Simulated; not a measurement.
# BaTe: convergence and level of theory in optics

How far do the settings move the optical read-outs of BaTe? The cell comes from an older database entry, whose edges can differ from later determinations, mostly by under a per cent.

Method: DFT, PBE, plane-wave PAW, default files, scalar-relativistic, independent-particle optical response without local fields.

The database entry behind the starting cell differs from later determinations by our own check (about 2.5 % short), so it need not match the best structure at ambient conditions.

## Step 1: The starting structure

It takes space group Fm-3m (No. 225, cubic). Conventional cell: a = 6.820 Å, b = 6.820 Å, c = 6.820 Å, α = 90.00°, β = 90.00°, γ = 90.00°. Ba has 6 Te at 3.41 Å nearest. Nearest to Te lie 6 Ba at 3.41 Å. Farther neighbours and most contacts between anions are not listed.

## Step 2: Spectrum

The spectrum is a sum over vertical transitions between filled and empty bands at the fixed density, so many empty bands are needed.

File input.yaml:

```yaml
crystal:
  lattice:
    - [0.0, 3.41, 3.41]
    - [3.41, 0.0, 3.41]
    - [3.41, 3.41, 0.0]
  atoms:
    - { symbol: Ba, position: [0.0, 0.0, 0.0] }
    - { symbol: Te, position: [0.5, 0.5, 0.5] }
kpoints:
  mp_grid: { grid: [6, 6, 6] }
scf:
  occupations: { method: fixed }
hamiltonian:
  xc: pbe
  pseudopotentials: { kind: paw }
output:
  optics:
    e_range: [0, 22]
    de: 0.05
    sigma: 0.2
    nscf_kmesh: { grid: [10, 10, 10] }
    bands: { spectra_wanted_up_to: 22 }
```

Launch:

```bash
dft run input.yaml --threads 4 --pin off --max-ram 8192MiB --backend cpu --events-out ev --progress --plain --runs-dir out
```

Numbers of over 12 decimals in the logs are rounded to 6 here.

What it wrote:

```text
[...]
Crystal: 2 atoms, lattice volume = 79.304 Å³
Basis set: ecut = 420 eV, 1471 PW (Γ)
Bands: 17, of which v1, the nominal top of the filled ones, is band 13 counted from 1 (12 counted from 0)
[...]
Space group: Fm-3m (ITA 225), of the structure as read, at distance tolerance 4.3e-5 Å
k-points: 16 of 216
[...]
preconditioner: auto → none  [insulator: Δε(μ)=1.403 eV  Ē_g=11.325 eV  n_scr=14 (ndim 8)  ℏωp=15.6 eV  f_vac=0.005  ε∞_Penn≈2.9]
[...]
SCF 1 converged in 7 iterations: F = -12933.041885 eV  dr2 = 8.45e-13
[...]
SCF converged after 7 iterations
Free energy (F): -12933.041885 eV
[...]
Fermi energy:    7.232026 eV
[...]
(head of the table of spectra)
# eps_inf(xx yy zz) = 6.990595 6.990595 6.990595
# eps_inf_bands = all
# eps_inf_summed_bands(xx yy zz) = 6.964082 6.964082 6.964082
# eps_inf_completed(xx yy zz) = 6.990595 6.990595 6.990595
# k_sum = mesh_cells
# eps2_relative_error = 0.0034
# eps_inf_relative_error = 0.0037
# f_sum_n_eff(xx yy zz) = 21.387489 21.387489 21.387489 of n_electrons = 26.000000
# f_sum_n_eff_momentum_only(xx yy zz) = 14.486065 14.486065 14.486065
# n_bands = 57
# n_bands_set_by = photon_energy
# valid_up_to_ev = 27.722781
# evaluated_top_ev = 66.550000
# all_electron_strengths = true
# band_completion = completed
# lanczos_steps = 7
# wanted_up_to_ev = 22.000000
# change_inside_cells = 0.0004 (estimated)
```

The job ended after 8.5 s (4 threads of Intel Xeon Platinum 8488C (Sapphire Rapids), shared host; peak memory 0.99 GiB; 31 s of CPU time).

Read-outs, printed or worked out from the files:

```
electronic dielectric constant ε∞, mean over x, y and z (by symmetry where fewer were run)                                                          : 6.991
absorption onset, first axis (α over 10⁴ cm⁻¹, or the direct gap if that lies higher)                                                               : 1.769 eV
main peak of Im epsilon, first axis                                                                                                                 : 5.159 eV
photocurrent from vertical transitions in a film 500 nm thick on a perfect mirror (two passes), AM1.5G, no front reflection, all carriers collected : 20.41 mA/cm²
least direct gap on the mesh                                                                                                                        : 1.769 eV
bands summed                                                                                                                                        : 57
spectra valid up to                                                                                                                                 : 27.72 eV
program's estimate of the k-sum error in Im epsilon                                                                                                 : 0.34 %
electrons in the f-sum                                                                                                                              : 21.39
```

The Im ε, any direction by photon energy; read off at these points:

photon energy (eV), Im ε, any direction and a bar:
```
      1.0       0.00 
      2.0       2.45 ########
      3.0       4.51 ##############
      4.0       6.91 ######################
      5.0       9.21 ##############################
      5.2       9.35 ##############################
      6.0       8.31 ###########################
      7.0       4.96 ################
      8.0       1.85 ######
      9.0       1.53 #####
     10.0       0.65 ##
     11.0       0.94 ###
     11.2       1.46 #####
     12.0       0.77 ##
     13.0       0.85 ###
     14.0       1.05 ###
     15.0       1.19 ####
     16.0       1.52 #####
     17.0       2.48 ########
     17.2       2.59 ########
     18.0       2.02 ######
     19.0       0.46 #
     20.0       0.78 ###
     21.0       0.53 ##
     22.0       0.18 #
```

The most distinct maxima of the Im ε, any direction lie at 5.15 and 17.25 eV, the highest at 5.15 eV. 

## Step 3: Sum at the mesh points, 9×9×9

Without k·p interpolation the sum runs over the mesh points alone, as most programs do it; it is cheaper and noisier.

input.yaml: that of step 2 with these lines changed.

```diff
@@ -20,3 +20,4 @@
     sigma: 0.2
-    nscf_kmesh: { grid: [10, 10, 10] }
+    nscf_kmesh: { grid: [9, 9, 9] }
+    kdotp_interpolation: "off"
     bands: { spectra_wanted_up_to: 22 }
```

What it wrote:

```text
[...]
Crystal: 2 atoms, lattice volume = 79.304 Å³
Basis set: ecut = 420 eV, 1471 PW (Γ)
Bands: 17, of which v1, the nominal top of the filled ones, is band 13 counted from 1 (12 counted from 0)
[...]
k-points: 16 of 216
[...]
SCF 1 converged in 7 iterations: F = -12933.041885 eV  dr2 = 8.45e-13
[...]
SCF converged after 7 iterations
Free energy (F): -12933.041885 eV
[...]
Fermi energy:    7.232026 eV
[...]
(head of the table of spectra)
# eps_inf(xx yy zz) = 7.005855 7.005855 7.005855
# eps_inf_bands = all
# eps_inf_summed_bands(xx yy zz) = 6.979342 6.979342 6.979342
# eps_inf_completed(xx yy zz) = 7.005855 7.005855 7.005855
# k_sum = mesh_points (output.optics.kdotp_interpolation: off)
# eps_inf_relative_error = 0.0069
# f_sum_n_eff(xx yy zz) = 21.378603 21.378603 21.378603 of n_electrons = 26.000000
# f_sum_n_eff_momentum_only(xx yy zz) = 14.485662 14.485662 14.485662
# n_bands = 57
# n_bands_set_by = photon_energy
# valid_up_to_ev = 27.851314
# evaluated_top_ev = 66.350000
# all_electron_strengths = true
# band_completion = completed
# lanczos_steps = 7
# wanted_up_to_ev = 22.000000
```

It took 2.8 s on 4 threads; peak memory 0.5 GiB; 9.4 s of CPU time.

This step gave:

- electronic dielectric constant ε∞, mean over x, y and z (by symmetry where fewer were run): 7.006
- least direct gap on the mesh: 1.802 eV
- spectra valid up to: 27.85 eV
- electrons in the f-sum: 21.38

The sum runs over mesh points 0.18 Å⁻¹ apart with no interpolation, so peaks are partly noise of the mesh and static values carry its error.

The Im ε has structure finer than the step of the table below, so its rows give means over 0.5 eV, whole bins alone (the curve runs from 0 to 22 eV). Peaks (eV: height): base run 5.15: 9.36, 17.25: 2.59; sum at the mesh points, 9×9×9 4.50: 9.35, 5.05: 10.5, 6.00: 9.57, 17.10: 2.86.

The runs together. The Im ε by photon energy; means over each step:

```csv
photon energy (eV),base run,"sum at the mesh points, 9×9×9"
1.0,0,4.4e-5
1.5,0.152,0.296
2.0,2.28,2.18
2.5,3.69,3.70
3.0,4.43,4.36
3.5,5.03,5.42
4.0,6.83,6.20
4.5,8.00,8.46
5.0,9.11,9.26
5.5,8.78,8.23
6.0,8.23,8.80
6.5,6.92,6.59
7.0,5.03,5.15
7.5,2.84,2.73
8.0,1.93,1.93
8.5,1.93,1.98
9.0,1.58,1.54
9.5,1.15,1.21
10.0,0.664,0.620
10.5,0.431,0.450
11.0,0.955,0.948
11.5,1.04,1.03
12.0,0.800,0.796
12.5,1.06,1.08
13.0,0.885,0.886
13.5,1.07,1.06
14.0,1.09,1.12
14.5,1.23,1.24
15.0,1.19,1.13
15.5,1.28,1.33
16.0,1.53,1.55
16.5,1.89,1.77
17.0,2.43,2.61
17.5,2.56,2.45
18.0,1.95,2.01
18.5,0.690,0.646
19.0,0.468,0.484
19.5,0.625,0.613
20.0,0.774,0.776
20.5,0.708,0.705
21.0,0.530,0.531
21.5,0.259,0.264
```

ε∞ goes from 6.99 to 7.01 and the least direct gap goes from 1.77 to 1.80 eV, in 33 % of the base run's time.

## Step 4: Norm-conserving files

Norm-conserving potentials need a higher cutoff and treat the core region otherwise than PAW, so they check the potentials.

This step: DFT, PBE, plane waves, norm-conserving files, scalar-relativistic, independent-particle optical response without local fields.

input.yaml, the sections that differ from step 3:

```yaml
hamiltonian:
  xc: pbe
  pseudopotentials: { kind: nc }
output:
  optics:
    e_range: [0, 22]
    de: 0.05
    sigma: 0.2
    nscf_kmesh: { grid: [10, 10, 10] }
    bands: { spectra_wanted_up_to: 22 }
# crystal, kpoints, scf: as in step 3
```

What it wrote:

```text
[...]
Crystal: 2 atoms, lattice volume = 79.304 Å³
Basis set: ecut = 1120 eV, 6735 PW (Γ)
Bands: 17, of which v1, the nominal top of the filled ones, is band 13 counted from 1 (12 counted from 0)
[...]
k-points: 16 of 216
[...]
SCF 1 converged in 7 iterations: F = -3728.564301 eV  dr2 = 2.94e-8
[...]
SCF converged after 7 iterations
Free energy (F): -3728.564301 eV
[...]
Fermi energy:    7.306450 eV
[...]
(head of the table of spectra)
# eps_inf(xx yy zz) = 7.010435 7.010435 7.010435
# eps_inf_bands = all
# eps_inf_summed_bands(xx yy zz) = 6.983161 6.983161 6.983161
# eps_inf_completed(xx yy zz) = 7.010435 7.010435 7.010435
# k_sum = mesh_cells
# eps2_relative_error = 0.0036
# eps_inf_relative_error = 0.0037
# f_sum_n_eff(xx yy zz) = 21.992780 21.992780 21.992780 of n_electrons = 26.000000
# f_sum_n_eff_momentum_only(xx yy zz) = 22.390148 22.390148 22.390148
# n_bands = 59
# n_bands_set_by = photon_energy
# valid_up_to_ev = 28.404339
# evaluated_top_ev = 68.950000
# band_completion = completed
# lanczos_steps = 11
# wanted_up_to_ev = 22.000000
# change_inside_cells = 0.0004 (estimated)
```

The job ended after 24 s (4 threads; peak memory 1.4 GiB; 88 s of CPU time).

This step gave:

- electronic dielectric constant ε∞, mean over x, y and z (by symmetry where fewer were run): 7.010
- absorption onset, first axis (α over 10⁴ cm⁻¹, or the direct gap if that lies higher): 1.768 eV
- main peak of Im epsilon, first axis: 5.163 eV
- photocurrent from vertical transitions in a film 500 nm thick on a perfect mirror (two passes), AM1.5G, no front reflection, all carriers collected: 20.43 mA/cm²
- least direct gap on the mesh: 1.768 eV
- bands summed: 59
- spectra valid up to: 28.40 eV
- program's estimate of the k-sum error in Im epsilon: 0.36 %
- electrons in the f-sum: 21.99

The runs together. The Im ε by photon energy; read off at these points:

```csv
photon energy (eV),base run,norm-conserving files
1.00,0,0
1.50,0.0361,0.0367
2.00,2.45,2.45
2.50,3.70,3.69
3.00,4.51,4.50
3.50,4.90,4.90
4.00,6.91,6.91
4.50,7.99,7.99
5.00,9.21,9.22
5.15,9.36,9.37
5.50,8.68,8.70
6.00,8.31,8.34
6.50,6.87,6.91
7.00,4.96,4.98
7.50,2.70,2.73
8.00,1.85,1.86
8.50,1.95,1.97
9.00,1.53,1.53
9.50,1.17,1.15
10.00,0.649,0.627
10.50,0.425,0.419
11.00,0.938,0.997
11.25,1.47,1.45
11.50,0.998,0.958
12.00,0.765,0.770
12.50,1.11,1.12
13.00,0.854,0.857
13.50,1.08,1.08
14.00,1.05,1.07
14.50,1.25,1.27
15.00,1.19,1.21
15.50,1.26,1.28
16.00,1.52,1.55
16.50,1.88,1.93
17.00,2.48,2.55
17.25,2.59,2.66
17.50,2.59,2.67
18.00,2.02,2.11
18.50,0.602,0.627
19.00,0.462,0.474
19.50,0.618,0.642
20.00,0.780,0.815
20.50,0.710,0.744
21.00,0.533,0.546
21.50,0.248,0.248
22.00,0.183,0.191
```

ε∞ goes from 6.99 to 7.01, the least direct gap stays at 1.77 eV, the onset stays at 1.77 eV and the main peak stays at 5.16 eV, at 2.9 times the base run's time.

## Step 5: The ladder

Times are for 4 threads of Intel Xeon Platinum 8488C (Sapphire Rapids), shared host. Results by setting:

```csv
no.,run,least direct gap on the mesh (eV),"electronic dielectric constant ε∞, mean over x, y and z (by symmetry where fewer were run)",time,memory (GiB)
1,spectrum,1.769,6.991,8.5 s,0.99
2,"sum at the mesh points, 9×9×9 (k not converged)",1.802,7.006,2.8 s,0.50
3,norm-conserving files,1.768,7.010,24 s,1.4
```

## Step 6: Results

```
electronic dielectric constant ε∞, mean over x, y and z (by symmetry where fewer were run) (independent particles)                                  : 6.99
absorption onset, first axis (α over 10⁴ cm⁻¹, or the direct gap if that lies higher)                                                               : 1.77 eV
main peak of Im epsilon, first axis                                                                                                                 : 5.16 eV
photocurrent from vertical transitions in a film 500 nm thick on a perfect mirror (two passes), AM1.5G, no front reflection, all carriers collected : 20.4 mA/cm²
```

**Reading.** ε∞ changes by under 1 % in “norm-conserving files” and “sum at the mesh points, 9×9×9”. Lines 0.2 eV wide carry a tail of absorption under the direct gap, past the threshold already at 1.66 eV. Across the runs of step 5 the least direct gap on the mesh runs from 1.768 eV (norm-conserving files) to 1.802 eV (sum at the mesh points, 9×9×9 (k not converged)), while the wall time spans a factor of 8.6. Excitons and phonon-assisted transitions are missing, and so are local fields; PBE gaps are as a rule too small, which pulls the onset down and ε∞ up. In the base run ε includes the program's bounded estimate of what the bands above those summed add. Spin-orbit coupling is left out although heavy atoms are present.

[Logs are printed without paths, hosts, clocks, repeated set-up lines and the standing remarks that a program may print on its own settings, such as how far it seeks lower states.]

[Hosts, paths, dates, database ids (printed as entryN), source tags and the programs' standing remarks are cut or masked in the printed files.]
